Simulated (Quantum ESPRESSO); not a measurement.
# The valence band of MnSb as photoemission sees it

What would valence photoemission of MnSb look like, and what sets its shape?

Method: DFT, PBE, plane waves, ultrasoft GBRV pseudopotentials, scalar-relativistic, in the first sound run; inputs show where later runs differ, in Quantum ESPRESSO 7.5.

The database entry behind the starting cell differs from later determinations by our own check (a about 0.5 % long), so it need not match the best structure at ambient conditions.

### 1. The structure

The structure is hexagonal, space group P6_3/mmc (No. 194). The conventional cell has a = 4.150 Å, b = 4.150 Å, c = 5.780 Å, α = 90.00°, β = 90.00°, γ = 120.00°. Sb has 6 Mn at 2.80 Å nearest. Mn has 6 Sb at 2.80 Å and 2 Mn at 2.89 Å nearest. Farther neighbours are not listed.

### 2. The base run: self-consistent run

First the self-consistent run; potential, DOS and bands follow from it in later steps.

Contents of scf.in:

```
&control
  calculation = 'scf'
  prefix = 'pes'
  outdir = './tmp'
  pseudo_dir = './pp'
  tprnfor = .true.
  tstress = .true.
/
&system
  ibrav = 0
  nat = 4
  ntyp = 2
  ecutwfc = 40.0
  ecutrho = 200.0
  occupations = 'smearing'
  nbnd = 44
  smearing = 'fd'
  degauss = 0.00367
  nspin = 2
  starting_magnetization(2) = 0.267
/
&electrons
  conv_thr = 2.4e-08
  mixing_beta = 0.3
  electron_maxstep = 120
/
ATOMIC_SPECIES
Sb 121.7600 sb_pbe_v1.4.uspp.F.UPF
Mn 54.9380 mn_pbe_v1.5.uspp.F.UPF
CELL_PARAMETERS angstrom
 4.150000000 0.000000000 0.000000000
 -2.075000000 3.594005426 0.000000000
 0.000000000 0.000000000 5.780000000
ATOMIC_POSITIONS crystal
Sb 0.666666667 0.333333333 0.750000000
Sb 0.333333333 0.666666667 0.250000000
Mn 0.000000000 0.000000000 0.500000000
Mn 0.000000000 0.000000000 0.000000000
K_POINTS automatic
12 12 6 0 0 0
```

The run is started by

```bash
OMP_NUM_THREADS=1 mpirun -n 4 pw.x -nk 4 -in scf.in > scf.out
```

The log of the run:

```text
Program PWSCF v.7.5 starts

     This program is part of the open-source Quantum ESPRESSO suite
     for quantum simulation of materials; please cite
         "P. Giannozzi et al., J. Phys.:Condens. Matter 21 395502 (2009);
         "P. Giannozzi et al., J. Phys.:Condens. Matter 29 465901 (2017);
         "P. Giannozzi et al., J. Chem. Phys. 152 154105 (2020);
          URL
     in publications or presentations arising from this work. More details at

     Parallel version (MPI & OpenMP), running on       4 processor cores
     Number of MPI processes:                 4
     Threads/MPI process:                     1

     MPI processes distributed on     1 nodes
     136239 MiB available memory on the printing compute node when the environment starts

     Current dimensions of program PWSCF are:
     Max number of different atomic species (ntypx) = 10
     Max number of k-points (npk) =  40000
     Max angular momentum in pseudopotentials (lmaxx) =  4
     Message from routine setup:
     using ibrav=0 with symmetry is DISCOURAGED, use correct ibrav instead

     K-points division:     npool     =       4
     Subspace diagonalization in iterative solution of the eigenvalue problem:
     a serial algorithm will be used

     G-vector sticks info
     --------------------
     sticks:   dense  smooth     PW     G-vecs:    dense   smooth      PW
     Sum         847     673    199                27823    19843    3283

     Using Slab Decomposition

     bravais-lattice index     =            0
     lattice parameter (alat)  =       7.8424  a.u.
     unit-cell volume          =     581.7699 (a.u.)^3
     number of atoms/cell      =            4
     number of atomic types    =            2
     number of electrons       =        60.00
     number of Kohn-Sham states=           44
     kinetic-energy cutoff     =      40.0000  Ry
     charge density cutoff     =     200.0000  Ry
     scf convergence threshold =      2.4E-08
     mixing beta               =       0.3000
     number of iterations used =            8  plain     mixing
     Exchange-correlation=  SLA  PW   PBX  PBC
                           (   1   4   3   4   0   0   0)

     celldm(1)=   7.842363  celldm(2)=   0.000000  celldm(3)=   0.000000
     celldm(4)=   0.000000  celldm(5)=   0.000000  celldm(6)=   0.000000

     crystal axes: (cart. coord. in units of alat)
               a(1) = (   1.000000   0.000000   0.000000 )
               a(2) = (  -0.500000   0.866025   0.000000 )
               a(3) = (   0.000000   0.000000   1.392771 )

     reciprocal axes: (cart. coord. in units 2 pi/alat)
               b(1) = (  1.000000  0.577350 -0.000000 )
               b(2) = (  0.000000  1.154701  0.000000 )
               b(3) = (  0.000000 -0.000000  0.717993 )

     PseudoPot. # 1 for Sb read from file:
     ./pp/sb_pbe_v1.4.uspp.F.UPF
     Pseudo is Ultrasoft + core correction, Zval = 15.0
     Generated by new atomic code, or converted to UPF format
     Using radial grid of  891 points,  6 beta functions with:
                l(1) =   0
                l(2) =   0
                l(3) =   1
                l(4) =   1
                l(5) =   2
                l(6) =   2
     Q(r) pseudized with  8 coefficients,  rinner =    1.350   1.350   1.350
                                                       1.350   1.350

     PseudoPot. # 2 for Mn read from file:
     ./pp/mn_pbe_v1.5.uspp.F.UPF
     Pseudo is Ultrasoft + core correction, Zval = 15.0
     Generated by new atomic code, or converted to UPF format
     Using radial grid of  859 points,  6 beta functions with:
                l(1) =   0
                l(2) =   0
                l(3) =   1
                l(4) =   1
                l(5) =   2
                l(6) =   2
     Q(r) pseudized with  8 coefficients,  rinner =    0.950   0.950   0.950
                                                       0.950   0.950

     atomic species   valence    mass     pseudopotential
     Sb               15.00   121.76000     Sb( 1.00)
     Mn               15.00    54.93800     Mn( 1.00)

     Starting magnetic structure
     atomic species   magnetization
     Sb              0.000
     Mn              0.267

     24 Sym. Ops., with inversion, found (12 have fractional translation)

   Cartesian axes

     site n.     atom                  positions (alat units)
         1        Sb     tau(   1) = (   0.5000000   0.2886751   1.0445783  )
         2        Sb     tau(   2) = (  -0.0000000   0.5773503   0.3481928  )
         3        Mn     tau(   3) = (   0.0000000   0.0000000   0.6963855  )
         4        Mn     tau(   4) = (   0.0000000   0.0000000   0.0000000  )

     number of k points=    76  Fermi-Dirac smearing, width (Ry)=  0.0037
                       cart. coord. in units 2pi/alat
        k(    1) = (   0.0000000   0.0000000   0.0000000), wk =   0.0011574
        k(    2) = (   0.0000000   0.0000000   0.1196655), wk =   0.0023148
        k(    3) = (   0.0000000   0.0000000   0.2393310), wk =   0.0023148
        k(    4) = (   0.0000000   0.0000000  -0.3589965), wk =   0.0011574
        k(    5) = (   0.0000000   0.0962250   0.0000000), wk =   0.0069444
        k(    6) = (   0.0000000   0.0962250   0.1196655), wk =   0.0138889
        k(    7) = (   0.0000000   0.0962250   0.2393310), wk =   0.0138889
        k(    8) = (   0.0000000   0.0962250  -0.3589965), wk =   0.0069444
        k(    9) = (   0.0000000   0.1924501   0.0000000), wk =   0.0069444
        k(   10) = (   0.0000000   0.1924501   0.1196655), wk =   0.0138889
        k(   11) = (   0.0000000   0.1924501   0.2393310), wk =   0.0138889
        k(   12) = (   0.0000000   0.1924501  -0.3589965), wk =   0.0069444
        k(   13) = (   0.0000000   0.2886751   0.0000000), wk =   0.0069444
        k(   14) = (   0.0000000   0.2886751   0.1196655), wk =   0.0138889
        k(   15) = (   0.0000000   0.2886751   0.2393310), wk =   0.0138889
        k(   16) = (   0.0000000   0.2886751  -0.3589965), wk =   0.0069444
[...]
k(   69) = (   0.2500000   0.5292377   0.0000000), wk =   0.0138889
        k(   70) = (   0.2500000   0.5292377   0.1196655), wk =   0.0277778
        k(   71) = (   0.2500000   0.5292377   0.2393310), wk =   0.0277778
        k(   72) = (   0.2500000   0.5292377  -0.3589965), wk =   0.0138889
        k(   73) = (   0.3333333   0.5773503   0.0000000), wk =   0.0023148
        k(   74) = (   0.3333333   0.5773503   0.1196655), wk =   0.0046296
        k(   75) = (   0.3333333   0.5773503   0.2393310), wk =   0.0046296
[...]
Starting wfcs are   44 randomized atomic wfcs

     total cpu time spent up to now is        2.1 secs

     per-process dynamical memory:    96.7 Mb

     Self-consistent Calculation

     iteration #  1     ecut=    40.00 Ry     beta= 0.30
     Davidson diagonalization with overlap
     ethr =  1.00E-02,  avg # of iterations =  5.9

     total cpu time spent up to now is       10.0 secs

     total energy              =    -789.51609622 Ry
     estimated scf accuracy    <      10.89346157 Ry

     total magnetization       =     4.83 Bohr mag/cell
     absolute magnetization    =     5.13 Bohr mag/cell

     iteration #  2     ecut=    40.00 Ry     beta= 0.30
     Davidson diagonalization with overlap
     ethr =  1.00E-02,  avg # of iterations =  3.1

     total cpu time spent up to now is       15.6 secs

     total energy              =    -790.43280172 Ry
     estimated scf accuracy    <      13.97158640 Ry

     total magnetization       =     2.45 Bohr mag/cell
     absolute magnetization    =     3.03 Bohr mag/cell

     iteration #  3     ecut=    40.00 Ry     beta= 0.30
     Davidson diagonalization with overlap
     ethr =  1.00E-02,  avg # of iterations =  1.9

     total cpu time spent up to now is       20.3 secs

     total energy              =    -792.23252597 Ry
     estimated scf accuracy    <       0.62695905 Ry

     total magnetization       =     6.48 Bohr mag/cell
     absolute magnetization    =     7.04 Bohr mag/cell

     iteration #  4     ecut=    40.00 Ry     beta= 0.30
     Davidson diagonalization with overlap
     ethr =  1.04E-03,  avg # of iterations =  1.9

     total cpu time spent up to now is       25.0 secs

     total energy              =    -792.31460910 Ry
     estimated scf accuracy    <       0.01857662 Ry

     total magnetization       =     6.47 Bohr mag/cell
     absolute magnetization    =     7.16 Bohr mag/cell

     iteration #  5     ecut=    40.00 Ry     beta= 0.30
     Davidson diagonalization with overlap
     ethr =  3.10E-05,  avg # of iterations =  4.0

     total cpu time spent up to now is       31.1 secs

     total energy              =    -792.32091944 Ry
     estimated scf accuracy    <       0.00480119 Ry

     total magnetization       =     6.60 Bohr mag/cell
     absolute magnetization    =     7.36 Bohr mag/cell

     iteration #  6     ecut=    40.00 Ry     beta= 0.30
     Davidson diagonalization with overlap
     ethr =  8.00E-06,  avg # of iterations =  2.3

     negative rho (up, down):  0.000E+00 7.702E-05

     total cpu time spent up to now is       36.0 secs

     total energy              =    -792.32219794 Ry
     estimated scf accuracy    <       0.00285666 Ry

     total magnetization       =     6.67 Bohr mag/cell
     absolute magnetization    =     7.49 Bohr mag/cell

     iteration #  7     ecut=    40.00 Ry     beta= 0.30
     Davidson diagonalization with overlap
     ethr =  4.76E-06,  avg # of iterations =  1.8

     negative rho (up, down):  0.000E+00 1.836E-04

     total cpu time spent up to now is       41.0 secs

     total energy              =    -792.32280822 Ry
     estimated scf accuracy    <       0.00031753 Ry

     total magnetization       =     6.70 Bohr mag/cell
     absolute magnetization    =     7.57 Bohr mag/cell

     iteration #  8     ecut=    40.00 Ry     beta= 0.30
     Davidson diagonalization with overlap
     ethr =  5.29E-07,  avg # of iterations =  2.2

     negative rho (up, down):  0.000E+00 2.125E-04

     total cpu time spent up to now is       46.1 secs

     total energy              =    -792.32291500 Ry
     estimated scf accuracy    <       0.00007168 Ry

     total magnetization       =     6.73 Bohr mag/cell
     absolute magnetization    =     7.62 Bohr mag/cell

     iteration #  9     ecut=    40.00 Ry     beta= 0.30
     Davidson diagonalization with overlap
     ethr =  1.19E-07,  avg # of iterations =  2.1

     negative rho (up, down):  0.000E+00 2.499E-04

     total cpu time spent up to now is       51.1 secs

     total energy              =    -792.32293229 Ry
     estimated scf accuracy    <       0.00001903 Ry

     total magnetization       =     6.75 Bohr mag/cell
     absolute magnetization    =     7.64 Bohr mag/cell

     iteration # 10     ecut=    40.00 Ry     beta= 0.30
     Davidson diagonalization with overlap
     ethr =  3.17E-08,  avg # of iterations =  2.0

     negative rho (up, down):  0.000E+00 2.496E-04

     total cpu time spent up to now is       56.3 secs

     total energy              =    -792.32293975 Ry
     estimated scf accuracy    <       0.00000050 Ry

     total magnetization       =     6.75 Bohr mag/cell
     absolute magnetization    =     7.66 Bohr mag/cell

     iteration # 11     ecut=    40.00 Ry     beta= 0.30
     Davidson diagonalization with overlap
     ethr =  8.26E-10,  avg # of iterations =  2.7

     negative rho (up, down):  0.000E+00 2.464E-04

     total cpu time spent up to now is       62.8 secs

     total energy              =    -792.32294009 Ry
     estimated scf accuracy    <       0.00000073 Ry

     total magnetization       =     6.75 Bohr mag/cell
     absolute magnetization    =     7.66 Bohr mag/cell

     iteration # 12     ecut=    40.00 Ry     beta= 0.30
     Davidson diagonalization with overlap
     ethr =  8.26E-10,  avg # of iterations =  2.3

     negative rho (up, down):  0.000E+00 2.465E-04

     Magnetic moment per site  (integrated on atomic sphere of radius R)
     atom   1 (R=0.278)  charge= 12.4834  magn= -0.1294
     atom   2 (R=0.278)  charge= 12.4834  magn= -0.1294
     atom   3 (R=0.278)  charge= 13.7158  magn=  3.4656
     atom   4 (R=0.278)  charge= 13.7158  magn=  3.4656

     total cpu time spent up to now is       68.0 secs

     End of self-consistent calculation

     Number of k-points >= 100: set verbosity='high' to print the bands.

     the Fermi energy is    12.1485 ev

!    total energy              =    -792.32294046 Ry
     estimated scf accuracy    <       0.00000002 Ry
     smearing contrib. (-TS)   =      -0.00125091 Ry
     internal energy E=F+TS    =    -792.32168955 Ry

     The total energy is F=E-TS. E is the sum of the following terms:
     one-electron contribution =    -398.86423819 Ry
     hartree contribution      =     228.85391565 Ry
     xc contribution           =    -141.47039555 Ry
     ewald contribution        =    -480.84097146 Ry

     total magnetization       =     6.75 Bohr mag/cell
     absolute magnetization    =     7.66 Bohr mag/cell

     convergence has been achieved in  12 iterations

     negative rho (up, down):  0.000E+00 2.465E-04

     Forces acting on atoms (cartesian axes, Ry/au):

     atom    1 type  1   force =     0.00000000    0.00000000    0.00000000
     atom    2 type  1   force =     0.00000000    0.00000000    0.00000000
     atom    3 type  2   force =     0.00000000    0.00000000   -0.00000000
     atom    4 type  2   force =     0.00000000   -0.00000000    0.00000000

     Total force =     0.000000     Total SCF correction =     0.000000

     Computing stress (Cartesian axis) and pressure

     negative rho (up, down):  0.000E+00 2.465E-04
          total   stress  (Ry/bohr**3)                   (kbar)     P=      -29.20
  -0.00017131  -0.00000000   0.00000000          -25.20       -0.00        0.00
   0.00000000  -0.00017131   0.00000000            0.00      -25.20        0.00
   0.00000000   0.00000000  -0.00025279            0.00        0.00      -37.19

     XML data file, charge density, pseudopotentials, collected wavefunctions

     Called by init_run:

     Called by electrons:

     Called by c_bands:

     Called by *egterg:

     Called by h_psi:
                                        0.00s GPU  (    1754 calls)

     General routines

     Parallel routines

=------------------------------------------------------------------------------=
   JOB DONE.
=------------------------------------------------------------------------------=
```

Elapsed: 72 s, on 4 MPI ranks of Arm Neoverse V2, shared host.

This step gave:

* free energy: -10780.1028 eV
* Fermi energy: 12.15 eV
* pressure: -2.92 GPa
* absolute magnetization: 7.66 μB
* magnetization: 6.75 μB
* site moments: -0.1294, -0.1294, 3.466, 3.466 μB

The cell carries a net spin moment of 6.75 μB and an absolute one of 7.66 μB.

(Part 1 of 19 ends here.)

[Logs are printed without paths, hosts, clocks, repeated set-up lines and the standing remarks that a program may print on its own settings, such as how far it seeks lower states.]

[Hosts, paths, dates, database ids (printed as entryN), source tags and the programs' standing remarks are cut or masked in the printed files.]

[Maps of the electrostatic potential energy from the unnamed code leave out the sawtooth potential of an applied field or a dipole correction, so their vacuum need not be flat; work functions include it.]

[Peak lists hold at most the 14 tallest peaks of each spectrum; further lines can be left out.]
